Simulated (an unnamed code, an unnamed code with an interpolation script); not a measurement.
# Ge3N4 (Fd-3m): what limits a Wannier interpolation of GW

Aim: vary the Wannier model and the GW settings for Ge3N4 (Fd-3m) and see what the interpolated bands lose.

Method: maximally localised Wannier functions, LDA, plane waves, PAW; PAW set soft_1, in the unnamed code.

Most raw output is cut from this account.

## 1. Starting point

Symmetry: Fd-3m, No. 227, cubic system. The conventional cell has a = 8.309 Å, b = 8.309 Å, c = 8.309 Å, α = 90.00°, β = 90.00°, γ = 90.00°. Nearest to Ge lie 6 N at 2.01 Å. Ge has 4 N at 1.92 Å nearest. Nearest to N lie 4 Ge at 1.92 to 2.01 Å. Farther neighbours and most contacts between anions are not listed.

Structure file:

```xyz
14
Lattice="0.0000 4.1546 4.1546 4.1546 0.0000 4.1546 4.1546 4.1546 0.0000" Properties=species:S:1:pos:R:3 pbc="T T T"
Ge    5.1932    5.1932    5.1932
Ge    5.1932    3.1159    3.1159
Ge    3.1159    3.1159    5.1932
Ge    3.1159    5.1932    3.1159
Ge    0.0000    0.0000    0.0000
Ge    2.0773    2.0773    2.0773
N     3.1840    3.1840    3.1840
N     7.2023    5.2613    5.2613
N     5.1251    5.1251    3.1840
N     5.2613    7.2023    5.2613
N     3.1840    5.1251    5.1251
N     7.2023    7.2023    7.2023
N     5.1251    3.1840    5.1251
N     5.2613    5.2613    7.2023
```

The cell and positions come from the Crystallography Open Database and are kept as given unless a step says otherwise. This is not the form that Ge3N4 usually takes at ambient conditions.

## 2. Wannier model on 8×8×8

Localised functions give a small Hamiltonian that interpolates between mesh points at no cost.

Contents of input.yaml:

```yaml
crystal:
  lattice:
    - [0.0, 4.15455, 4.15455]
    - [4.15455, 0.0, 4.15455]
    - [4.15455, 4.15455, 0.0]
  atoms:
    - { symbol: Ge, position: [0.625, 0.625, 0.625] }
    - { symbol: Ge, position: [0.125, 0.625, 0.625] }
    - { symbol: Ge, position: [0.625, 0.625, 0.125] }
    - { symbol: Ge, position: [0.625, 0.125, 0.625] }
    - { symbol: Ge, position: [0.0, 0.0, 0.0] }
    - { symbol: Ge, position: [0.25, 0.25, 0.25] }
    - { symbol: "N", position: [0.3832, 0.3832, 0.3832] }
    - { symbol: "N", position: [0.3996, 0.8668, 0.8668] }
    - { symbol: "N", position: [0.3832, 0.3832, 0.8504] }
    - { symbol: "N", position: [0.8668, 0.3996, 0.8668] }
    - { symbol: "N", position: [0.8504, 0.3832, 0.3832] }
    - { symbol: "N", position: [0.8668, 0.8668, 0.8668] }
    - { symbol: "N", position: [0.3832, 0.8504, 0.3832] }
    - { symbol: "N", position: [0.8668, 0.8668, 0.3996] }
kpoints:
  mp_grid: { grid: [4, 4, 4] }
hamiltonian:
  xc: lda
  pseudopotentials: { kind: paw, paw: { folder: soft_1 }, xc_functional: pbe }
scf:
  occupations: { method: fixed }
  n_extra_bands: 76
output:
  wannier:
    kmesh: [8, 8, 8]
    projections:
      - { species: Ge, l: s, shell: 4 }
      - { species: Ge, l: p, shell: 4 }
      - { species: "N", l: p, shell: 2 }
    minimise: true
    write_hr: true
    seedname: w
    conv_tol: 1.0e-06
    max_iter: 20000
    stability_check: false
    disentanglement:
      window: [0.5, 25.32]
      frozen_window: [0.5, 16.09]
      conv_tol: 1.0e-08
```

Launch:

```bash
> dft run input.yaml --threads 3 --pin off --max-ram 92160MiB --backend cuda --events-out ev --progress --plain --runs-dir out --devices 1 --max-vram 13GiB
```

It took 57 s on 1 × NVIDIA H100 80GB HBM3 (shared by 6 runs) with 3 threads of AMD EPYC 7R13 (Zen 3), shared host; peak memory 2.7 GiB.

This step gave:

```
gauge-invariant spread     : 65.97 Å²
diagonal spread            : 0.007169 Å²
off-diagonal spread        : 16.96 Å²
total spread               : 82.94 Å²
least projectability       : 0.1242
localisation steps         : 83
disentanglement steps      : 246
r.m.s. interpolation error : 2.63e-4 eV
r.m.s. error near the gap  : 3.65e-4 eV
```

Near the gap the model misses directly solved bands by 0.4 meV r.m.s. and by 3 meV at most in the window tested. This tests the starting bands, not the corrections carried with them.

## 3. Wannier model on 4×4×4

Changes to input.yaml since step 2:

```diff
@@ -30,3 +30,3 @@
   wannier:
-    kmesh: [8, 8, 8]
+    kmesh: [4, 4, 4]
     projections:
```

Elapsed: 11 s, on 1 × NVIDIA H100 80GB HBM3 (shared by 6 runs) with 3 threads; peak memory 1.1 GiB; 12 s of CPU time.

Numbers from this step:

```yaml
gauge_invariant_spread: 61.17 Å²
diagonal_spread: 0.004980 Å²
off_diagonal_spread: 16.92 Å²
total_spread: 78.10 Å²
least_projectability: 0.1239
localisation_steps: 33
disentanglement_steps: 74
r_m_s_interpolation_error: 0.002372 eV
r_m_s_error_near_the_gap: 0.002609 eV
```

Near the gap the model misses directly solved bands by 2.6 meV r.m.s. and by 26 meV at most in the window tested. This tests the starting bands, not the corrections carried with them.

Frozen up to 4.89 eV; above it the model need not follow the bands. The electronic bands at the labelled points (eV, zero at the valence-band top; v1 is the highest filled band, c1 the lowest empty one):

| point | v4 | v3 | v2 | v1 | c1 | c2 | c3 | c4 |
| --- | --- | --- | --- | --- | --- | --- | --- | --- |
| Γ | -0.30 | -0.01 | -0.01 | -0.01 | 1.89 | 1.97 | 1.97 | 1.97 |
| halfway | -0.73 | -0.73 | -0.22 | -0.07 | 2.83 | 3.47 | 3.47 | 3.54 |
| X | -0.97 | -0.97 | -0.16 | -0.16 | 4.60 | 4.60 | 5.32 | 5.32 |
| halfway | -1.19 | -1.03 | -0.30 | -0.12 | 4.64 | 4.69 | 5.29 | 5.35 |
| U | -1.46 | -1.13 | -0.59 | -0.05 | 4.61 | 4.69 | 5.35 | 5.41 |
| jump to K | -1.46 | -1.13 | -0.59 | -0.05 | 4.61 | 4.69 | 5.35 | 5.41 |
| halfway | -0.64 | -0.63 | -0.37 | -0.03 | 3.03 | 3.21 | 3.42 | 3.79 |
| Γ | -0.30 | -0.01 | -0.01 | -0.01 | 1.89 | 1.97 | 1.97 | 1.97 |
| halfway | -0.59 | -0.27 | -0.10 | -0.10 | 2.52 | 2.94 | 2.94 | 3.32 |
| L | -0.69 | -0.56 | -0.10 | -0.10 | 3.43 | 3.52 | 4.55 | 4.55 |
| halfway | -1.16 | -0.82 | -0.40 | -0.14 | 4.19 | 4.19 | 4.85 | 5.06 |
| W | -1.17 | -1.17 | -0.42 | -0.42 | 4.95 | 4.95 | 5.47 | 5.47 |
| halfway | -1.25 | -1.25 | -0.26 | -0.26 | 4.75 | 4.75 | 5.34 | 5.34 |
| X | -0.97 | -0.97 | -0.16 | -0.16 | 4.60 | 4.60 | 5.32 | 5.32 |

The same for Kohn-Sham, solved directly:

```
point     v4     v3     v2     v1    c1    c2    c3    c4
    Γ  -0.30  -0.01  -0.01  -0.01  1.89  1.97  1.97  1.97
    X  -0.97  -0.97  -0.16  -0.16  4.60  4.60  5.32  5.32
    U  -1.46  -1.14  -0.59  -0.05  4.61  4.69  5.32  5.40
    K  -1.46  -1.14  -0.59  -0.05  4.61  4.69  5.32  5.40
    Γ  -0.30  -0.01  -0.01  -0.01  1.89  1.97  1.97  1.97
    L  -0.69  -0.56  -0.10  -0.10  3.43  3.52  4.55  4.55
    W  -1.17  -1.17  -0.42  -0.42  4.94  4.94  5.46  5.46
    X  -0.97  -0.97  -0.16  -0.16  4.60  4.60  5.32  5.32
```

## 4. A faulty Wannier input

Changes to input.yaml since step 3:

```diff
@@ -31,6 +31,3 @@
     kmesh: [4, 4, 4]
-    projections:
-      - { species: Ge, l: s, shell: 4 }
-      - { species: Ge, l: p, shell: 4 }
-      - { species: "N", l: p, shell: 2 }
+    projections: [{ species: "N", l: p, shell: 2 }]
     minimise: true
```

The job ended after 11 s (1 × NVIDIA H100 80GB HBM3 (shared by 6 runs) with 3 threads; peak memory 1.1 GiB).

The run ended with an error after its SCF cycle had converged; no result of it is taken.

The fault put into this input: trial orbitals that do not span the target bands.

## 5. G0W0: 4×4×4 mesh, 598 empty bands, screening to 150 eV, PAW set soft_1 files

G0W0 replaces the xc potential by the self-energy, built once from these orbitals. Only a window of levels is corrected, while the sums run over the empty bands that the input names.

This step: G0W0 on LDA, plane waves, PAW; PAW set soft_1.

Changes to input.yaml since step 4:

```diff
@@ -27,16 +27,6 @@
   occupations: { method: fixed }
-  n_extra_bands: 76
-output:
-  wannier:
-    kmesh: [4, 4, 4]
-    projections: [{ species: "N", l: p, shell: 2 }]
-    minimise: true
-    write_hr: true
-    seedname: w
-    conv_tol: 1.0e-06
-    max_iter: 20000
-    stability_check: false
-    disentanglement:
-      window: [0.5, 25.32]
-      frozen_window: [0.5, 16.09]
-      conv_tol: 1.0e-08
+gw:
+  n_empty_bands: 598
+  ecut_chi: 150.0
+  qp_bands: [v24, c5]
+  screening: { model: contour_deformation }
```

The job ended after 86 s (1 × NVIDIA H100 80GB HBM3 (shared by 6 runs) with 3 threads; peak memory 1.8 GiB; 2.2 min of CPU time).

The G0W0 gap on the mesh is 2.960 eV.

## 6. G0W0: 2×2×2 mesh, 598 empty bands, screening to 150 eV, PAW set soft_1 files

Changes to input.yaml since step 5:

```diff
@@ -21,3 +21,3 @@
 kpoints:
-  mp_grid: { grid: [4, 4, 4] }
+  mp_grid: { grid: [2, 2, 2] }
 hamiltonian:
```

Elapsed: 13 s, on 1 × NVIDIA H100 80GB HBM3 (shared by 6 runs) with 3 threads; peak memory 1.4 GiB; 20 s of CPU time.

The G0W0 gap on the mesh is 2.833 eV.

## 7. G0W0: 4×4×4 mesh, 278 empty bands, screening to 90 eV, PAW set soft_1 files

Changes to input.yaml since step 6:

```diff
@@ -21,3 +21,3 @@
 kpoints:
-  mp_grid: { grid: [2, 2, 2] }
+  mp_grid: { grid: [4, 4, 4] }
 hamiltonian:
@@ -28,4 +28,4 @@
 gw:
-  n_empty_bands: 598
-  ecut_chi: 150.0
+  n_empty_bands: 278
+  ecut_chi: 90
   qp_bands: [v24, c5]
```

The job ended after 26 s (1 × NVIDIA H100 80GB HBM3 (shared by 6 runs) with 3 threads; peak memory 1.4 GiB).

The G0W0 gap on the mesh is 2.883 eV.

## 8. G0W0: 4×4×4 mesh, 598 empty bands, screening to 150 eV, plasmon pole, PAW set soft_1 files

Changes to input.yaml since step 7:

```diff
@@ -28,5 +28,5 @@
 gw:
-  n_empty_bands: 278
-  ecut_chi: 90
+  n_empty_bands: 598
+  ecut_chi: 150.0
   qp_bands: [v24, c5]
-  screening: { model: contour_deformation }
+  screening: { model: godby_needs }
```

The job ended after 2.3 min (1 × NVIDIA H100 80GB HBM3 (shared by 6 runs) with 3 threads; peak memory 4.2 GiB; 5.4 min of CPU time).

The G0W0 gap on the mesh is 2.936 eV.

## 9. Interpolated results

Times are wall times on 1 × NVIDIA H100 80GB HBM3 (shared by 6 runs) with 3 threads of AMD EPYC 7R13 (Zen 3), shared host, good to a factor of about two.

```
GW mesh  empty bands  cutoff (eV)            frequency  gap on mesh (eV)  gap over zone (eV)  direct gap (eV)  valence width (eV)  GW time
  4×4×4          598          150  contour deformation             2.960               2.955            2.992              10.851     86 s
  2×2×2          598          150  contour deformation             2.833               2.864            2.891              10.850     13 s
  4×4×4          278           90  contour deformation             2.883               2.875            2.923              10.948     26 s
  4×4×4          598          150         plasmon pole             2.936               2.930            2.972              11.041  2.3 min
```

## 10. Results

| Item | Value |
| --- | --- |
| 4×4×4 mesh, 598 empty bands, screening to 150 eV, PAW set soft_1 files | 2.96 eV |
| 2×2×2 mesh, 598 empty bands, screening to 150 eV, PAW set soft_1 files | 2.86 eV |
| 4×4×4 mesh, 278 empty bands, screening to 90 eV, PAW set soft_1 files | 2.88 eV |
| 4×4×4 mesh, 598 empty bands, screening to 150 eV, plasmon pole, PAW set soft_1 files | 2.93 eV |

What this shows: The largest change, −0.09 eV in the gap over the zone, comes with 2×2×2 mesh, 598 empty bands, screening to 150 eV, PAW set soft_1 files. The first run is a reference, not a converged one, and where a row moves several settings no single cause can be named. Rows on another GW mesh add that mesh's corrections to the bands of the one model. Coarser Wannier mesh (4×4×4): the miss near the gap goes from under 1 (the model on 8×8×8) to 3 meV and the total spread from 82.9 to 78.1 Å². With 2×2×2 mesh, 598 empty bands, screening to 150 eV, PAW set soft_1 files the gap over the zone moves by −0.09 eV and that on the mesh by −0.13 eV. With 4×4×4 mesh, 278 empty bands, screening to 90 eV, PAW set soft_1 files the gap over the zone moves by −0.08 eV and that on the mesh by −0.08 eV. With 4×4×4 mesh, 598 empty bands, screening to 150 eV, plasmon pole, PAW set soft_1 files the gap over the zone moves by −0.02 eV and that on the mesh by −0.02 eV. Gaps over the zone and on the mesh differ where an edge lies off the mesh, or where a GW run starts from another density: the starting gap over the zone is 1.891 eV, on the GW meshes it is 1.896 eV and 1.856 eV. The many-body steps are scalar-relativistic: spin-orbit coupling is not in them.

[Paths, hosts, dates, memory and timing lines, banners, echoed tables and standing remarks are left out of the program output.]

[Logs are printed without paths, hosts, clocks, repeated set-up lines and the standing remarks that a program may print on its own settings, such as how far it seeks lower states.]

[Runs of the session that timed out or met a known fault of the program may be left out.]

[Hosts, paths, dates, database ids (printed as entryN), source tags and the programs' standing remarks are cut or masked in the printed files.]
